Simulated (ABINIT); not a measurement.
**A GW chain in ABINIT: Mg2Si (Fm-3m)**

Wanted: ground state, empty states, screening and self-energy for Mg2Si (Fm-3m).

Calculated with ABINIT 10.8.3; LDA and many-body steps on it, plane waves.

## (1) Set-up

The structure is cubic, space group Fm-3m (No. 225). The conventional cell has a = 6.350 Å, b = 6.350 Å, c = 6.350 Å, α = 90.00°, β = 90.00°, γ = 90.00°. Nearest to Mg lie 4 Si at 2.75 Å. Nearest to Si lie 8 Mg at 2.75 Å. Farther neighbours are not listed.

The cell and positions come from the Crystallography Open Database and are kept as given unless a step says otherwise.

## (2) Ground state

This step: ABINIT 10.8.3; DFT, LDA, plane waves, norm-conserving pseudopotentials.

The ground-state density comes first.

Contents of run.abi:

```
acell 3*1.0 Angstrom
rprim 
  -0.000000000000 3.175000000000 3.175000000000
  3.175000000000 -0.000000000000 3.175000000000
  3.175000000000 3.175000000000 -0.000000000000
ntypat 2
znucl 12 14
natom 3
typat 1 1 2
xred 
  0.250000000000 0.250000000000 0.250000000000
  0.750000000000 0.750000000000 0.750000000000
  0.000000000000 0.000000000000 0.000000000000
pp_dirpath "pseudos"
pseudos "Mg.upf, Si.upf"
ecut 38
ngkpt 6 6 6
nshiftk 1
shiftk 0 0 0
kptopt 1
chksymbreak 0
nband 17
occopt 1
tolvrs 1e-10
nstep 60
prtwf 0
indata_prefix "in"
outdata_prefix "out"
tmpdata_prefix "tmp"
```

Launch:

```bash
$ OMP_NUM_THREADS=1 mpirun -n 4 abinit run.abi > log
```

Numbers of over 12 decimals in the logs are rounded to 6 here.

The program printed:

```text
.Version 10.8.3 of ABINIT. v10.8.2 released Aug 2026.

 Symmetries : space group Fm -3 m (#225); Bravais cF (face-center cubic)
================================================================================
 Values of the parameters that define the memory need of the present run
     intxc =       0    ionmov =       0      iscf =       7    lmnmax =       6
     lnmax =       6     mgfft =      48  mpssoang =       3    mqgrid =    3001
     natom =       3  nloc_mem =       1    nspden =       1   nspinor =       1
    nsppol =       1      nsym =      48    n1xccc =    2501    ntypat =       2
    occopt =       1   xclevel =       1
-    mband =          17        mffmem =           1         mkmem =           4
       mpw =        4852          nfft =      110592          nkpt =          16
================================================================================
  Rough estimation (10% accuracy) of disk space for files :
================================================================================

--------------------------------------------------------------------------------
------------- Echo of variables that govern the present computation ------------
--------------------------------------------------------------------------------
 -outvars: echo values of preprocessed input variables --------
            acell      1.8897261259E+00  1.8897261259E+00  1.8897261259E+00 Bohr

      chksymbreak           0
             ecut      3.80000000E+01 Hartree
-          fftalg         312

              ixc       -1012
              kpt      0.00000000E+00  0.00000000E+00  0.00000000E+00
                       1.66666667E-01  0.00000000E+00  0.00000000E+00
                       3.33333333E-01  0.00000000E+00  0.00000000E+00
                       5.00000000E-01  0.00000000E+00  0.00000000E+00
                       1.66666667E-01  1.66666667E-01  0.00000000E+00
                       3.33333333E-01  1.66666667E-01  0.00000000E+00
                       5.00000000E-01  1.66666667E-01  0.00000000E+00
                      -3.33333333E-01  1.66666667E-01  0.00000000E+00
                      -1.66666667E-01  1.66666667E-01  0.00000000E+00
   [... 5 further rows ...]
                      -3.33333333E-01  3.33333333E-01  1.66666667E-01
                      -3.33333333E-01  5.00000000E-01  1.66666667E-01
         kptrlatt        6    0    0      0    6    0      0    0    6
          kptrlen      5.09106738E+01
P           mkmem           4
            natom           3
            nband          17
            ngfft          48      48      48
             nkpt          16
            nstep          60
             nsym          48
           ntypat           2
              occ      2.000000  2.000000  2.000000  2.000000  2.000000  2.000000
                       2.000000  2.000000  2.000000  2.000000  2.000000  2.000000
                       0.000000  0.000000  0.000000  0.000000  0.000000
            prtwf           0
            rprim     -0.0000000000E+00  3.1750000000E+00  3.1750000000E+00
[...]
spgroup         225

           tolvrs      1.00000000E-10

             xred      2.5000000000E-01  2.5000000000E-01  2.5000000000E-01
[...]
znucl       12.00000   14.00000

================================================================================

 chkinp: Checking input parameters for consistency.

================================================================================
== DATASET  1 ==================================================================
-   mpi_nproc: 4, omp_nthreads: 1 (-1 if OMP is not activated)

--- !DatasetInfo
iteration_state: {dtset: 1, }
dimensions: {natom: 3, nkpt: 16, mband: 17, nsppol: 1, nspinor: 1, nspden: 1, mpw: 4852, }
cutoff_energies: {ecut:  38.0, pawecutdg:  -1.0, }
electrons: {nelect:   2.40000000E+01, charge:   0.00000000E+00, occopt:   1.00000000E+00, tsmear:   1.00000000E-02, }

 Real(R)+Recip(G) space primitive vectors, cartesian coordinates (Bohr,Bohr^-1):
 R(1)=  0.0000000  5.9998804  5.9998804  G(1)= -0.0833350  0.0833350  0.0833350
 R(2)=  5.9998804  0.0000000  5.9998804  G(2)=  0.0833350 -0.0833350  0.0833350
 R(3)=  5.9998804  5.9998804  0.0000000  G(3)=  0.0833350  0.0833350 -0.0833350
 Unit cell volume ucvol=  4.3197418E+02 bohr^3
 Angles (23,13,12)=  6.00000000E+01  6.00000000E+01  6.00000000E+01 degrees

 getcut: wavevector=  0.0000  0.0000  0.0000  ngfft=  48  48  48
         ecut(hartree)=     38.000   => boxcut(ratio)=   2.03858

--- Pseudopotential description ------------------------------------------------
- Mg Generated using ONCVPSP code by D. R. Hamann
- 12.00000  10.00000  180309                  znucl, zion, pspdat
12 -1012 1 -1 1510                            pspcod,pspxc,lmax,lloc,mmax
     nproj     2     2     0
  pspatm : epsatm=    9.23542517
         --- l  ekb(1:nproj) -->
[...]
pspatm: atomic psp has been read  and splines computed

- Si Generated using ONCVPSP code by D. R. Hamann
- 14.00000   4.00000  180309                  znucl, zion, pspdat
12 -1012 2 -1 1510                            pspcod,pspxc,lmax,lloc,mmax
     nproj     2     2     2
  pspatm : epsatm=    6.67003958
         --- l  ekb(1:nproj) -->
[...]
pspatm: atomic psp has been read  and splines computed

   6.03381358E+02                                ecore*ucvol(ha*bohr**3)
--------------------------------------------------------------------------------

_setup2: Arith. and geom. avg. npw (full set) are    4834.755    4834.745

================================================================================

--- !BeginCycle
iteration_state: {dtset: 1, }
solver: {iscf: 7, nstep: 60, nline: 4, wfoptalg: 0, }
tolerances: {tolvrs: 1.00E-10, }

     iter   Etot(hartree)      deltaE(h)  residm     vres2
 ETOT  1  -122.74967293536    -1.227E+02 2.287E-01 2.368E+02
 ETOT  2  -122.83832511976    -8.865E-02 7.790E-03 2.607E+00
 ETOT  3  -122.83866906125    -3.439E-04 1.057E-03 7.985E-02
 ETOT  4  -122.83867795512    -8.894E-06 1.941E-04 1.214E-02
 ETOT  5  -122.83867930859    -1.353E-06 1.080E-04 8.765E-04
 ETOT  6  -122.83867938407    -7.548E-08 4.510E-05 1.527E-05
 ETOT  7  -122.83867938695    -2.882E-09 3.444E-05 2.852E-07
 ETOT  8  -122.83867938704    -8.606E-11 3.728E-05 1.236E-09
 ETOT  9  -122.83867938704    -7.532E-13 2.664E-05 1.435E-11

 At SCF step    9       vres2   =  1.44E-11 < tolvrs=  1.00E-10 =>converged.

 Cartesian components of stress tensor (hartree/bohr^3)
  sigma(1 1)=  9.82058093E-05  sigma(3 2)=  0.00000000E+00
  sigma(2 2)=  9.82058093E-05  sigma(3 1)=  0.00000000E+00
  sigma(3 3)=  9.82058093E-05  sigma(2 1)=  0.00000000E+00

--- !ResultsGS
iteration_state: {dtset: 1, }
comment   : Summary of ground state results
lattice_vectors:
- [ -0.0000000,   5.9998804,   5.9998804, ]
- [  5.9998804,  -0.0000000,   5.9998804, ]
- [  5.9998804,   5.9998804,  -0.0000000, ]
lattice_lengths: [   8.48511,    8.48511,    8.48511, ]
lattice_angles: [ 60.000,  60.000,  60.000, ] # degrees, (23, 13, 12)
lattice_volume:   4.3197418E+02
convergence: {deltae: -7.532E-13, res2:  1.435E-11, residm:  2.664E-05, diffor: null, }
etotal    :  -1.22838679E+02
entropy   :   0.00000000E+00
fermie    :   1.51242245E-01
cartesian_stress_tensor: # hartree/bohr^3
- [  9.82058093E-05,   0.00000000E+00,   0.00000000E+00, ]
- [  0.00000000E+00,   9.82058093E-05,   0.00000000E+00, ]
- [  0.00000000E+00,   0.00000000E+00,   9.82058093E-05, ]
pressure_GPa:  -2.8893E+00
xred      :
- [  2.5000E-01,   2.5000E-01,   2.5000E-01, Mg]
- [  7.5000E-01,   7.5000E-01,   7.5000E-01, Mg]
- [  0.0000E+00,   0.0000E+00,   0.0000E+00, Si]
cartesian_forces: # hartree/bohr
- [ -0.00000000E+00,  -0.00000000E+00,  -0.00000000E+00, ]
- [ -0.00000000E+00,  -0.00000000E+00,  -0.00000000E+00, ]
- [ -0.00000000E+00,  -0.00000000E+00,  -0.00000000E+00, ]
force_length_stats: {min:   0.00000000E+00, max:   0.00000000E+00, mean:   0.00000000E+00, }

 Integrated electronic density in atomic spheres:
 ------------------------------------------------
 Atom  Sphere_radius  Integrated_density
[...]
2        2.00000          8.30976711
    3        2.00000          1.75481209
================================================================================

 ----iterations are completed or convergence reached----

 Mean square residual over all n,k,spin=   13.321E-08; max=  26.641E-06
 reduced coordinates (array xred) for    3 atoms
       0.250000000000      0.250000000000      0.250000000000
       0.750000000000      0.750000000000      0.750000000000
       0.000000000000      0.000000000000      0.000000000000
 rms dE/dt=  0.0000E+00; max dE/dt=  0.0000E+00; dE/dt below (all hartree)
    1       0.000000000000      0.000000000000      0.000000000000
    2       0.000000000000      0.000000000000      0.000000000000
    3       0.000000000000      0.000000000000      0.000000000000

 cartesian coordinates (angstrom) at end:
    1      1.587500     1.587500     1.587500
    2      4.762500     4.762500     4.762500
    3      0.000000     0.000000     0.000000

 cartesian forces (hartree/bohr) at end:
    1     -0.000000    -0.000000    -0.000000
    2     -0.000000    -0.000000    -0.000000
    3     -0.000000    -0.000000    -0.000000
 frms,max,avg= 0.0000000E+00 0.0000000E+00   0.000E+00  0.000E+00  0.000E+00 h/b

 cartesian forces (eV/Angstrom) at end:
    1     -0.000000    -0.000000    -0.000000
    2     -0.000000    -0.000000    -0.000000
    3     -0.000000    -0.000000    -0.000000
 frms,max,avg= 0.0000000E+00 0.0000000E+00   0.000E+00  0.000E+00  0.000E+00 e/A
 length scales=  1.889726125908  1.889726125908  1.889726125908 bohr
              =  1.000000000000  1.000000000000  1.000000000000 angstroms
 prteigrs : about to open file out_EIG
 Fermi (or HOMO) energy (hartree) =   0.15124   Average Vxc (hartree)=  -0.33530
 Eigenvalues (hartree) for nkpt=  16  k points:
 kpt#   1, nband= 17, wtk=  0.00463, kpt=  0.0000  0.0000  0.0000 (reduced coord)
  -2.61725   -2.61713   -1.42045   -1.42045   -1.42045   -1.41991   -1.41991   -1.41991
  -0.18449    0.15124    0.15124    0.15124    0.21421    0.24327    0.24327    0.24327
   0.35997
 prteigrs : prtvol=0 or 1, do not print more k-points.

--- !EnergyTerms
iteration_state     : {dtset: 1, }
comment             : Components of total free energy in Hartree
kinetic             :  6.91342167961719E+01
hartree             :  4.60548493952143E+01
xc                  : -1.69258740825852E+01
Ewald energy        : -5.56922155105873E+01
psp_core            :  1.39679959885084E+00
local_psp           : -1.31123696833567E+02
non_local_psp       : -3.56827587505350E+01
total_energy        : -1.22838679387037E+02
total_energy_eV     : -3.34261075074689E+03
band_energy         : -2.73982894186019E+01

 Cartesian components of stress tensor (hartree/bohr^3)
  sigma(1 1)=  9.82058093E-05  sigma(3 2)=  0.00000000E+00
  sigma(2 2)=  9.82058093E-05  sigma(3 1)=  0.00000000E+00
  sigma(3 3)=  9.82058093E-05  sigma(2 1)=  0.00000000E+00

-Cartesian components of stress tensor (GPa)         [Pressure= -2.8893E+00 GPa]
- sigma(1 1)=  2.88931466E+00  sigma(3 2)=  0.00000000E+00
- sigma(2 2)=  2.88931466E+00  sigma(3 1)=  0.00000000E+00
- sigma(3 3)=  2.88931466E+00  sigma(2 1)=  0.00000000E+00

== END DATASET(S) ==============================================================
================================================================================

 -outvars: echo values of variables after computation  --------
           etotal     -1.2283867939E+02
            nband          17
             nkpt          16
          spgroup         225
 [... the other variables as echoed above ...]

 Calculation completed.
```

Run time: 9.1 s. Hardware: 4 MPI ranks of Arm Neoverse V2, shared host; peak memory 0.35 GiB.

Numbers from this step:

| Quantity | Value |
| --- | --- |
| total energy | -3342.6108 eV |
| gap | 0.1581 eV |
| k of the valence top | 0, 0, 0 |
| k of the conduction bottom | 0.5, 0.5, 0 |
| least direct gap | 1.714 eV |
| pressure | -2.889 GPa |

The gap is indirect, with the least direct gap 1.56 eV higher.

The cutoff was set for levels, not for stress, so the pressure can be off by some GPa.

(Continued in part 2 of 3.)

[Paths, hosts, dates, memory and timing lines, banners, echoed tables and standing remarks are left out of the program output.]

[Logs are printed without paths, hosts, clocks, repeated set-up lines and the standing remarks that a program may print on its own settings, such as how far it seeks lower states.]

[Runs of the session that timed out or met a known fault of the program may be left out.]

[Hosts, paths, dates, database ids (printed as entryN), source tags and the programs' standing remarks are cut or masked in the printed files.]

[G0W0 gaps are taken among the corrected bands and points alone; a level outside them can change the order at an edge.]

[Where the unnamed code stands beside ABINIT at settings called matched, ABINIT's density can come from a denser mesh and the files from another edition; pairs whose starting gaps differed by over 0.03 eV were left out, so agreement reads better than it is.]
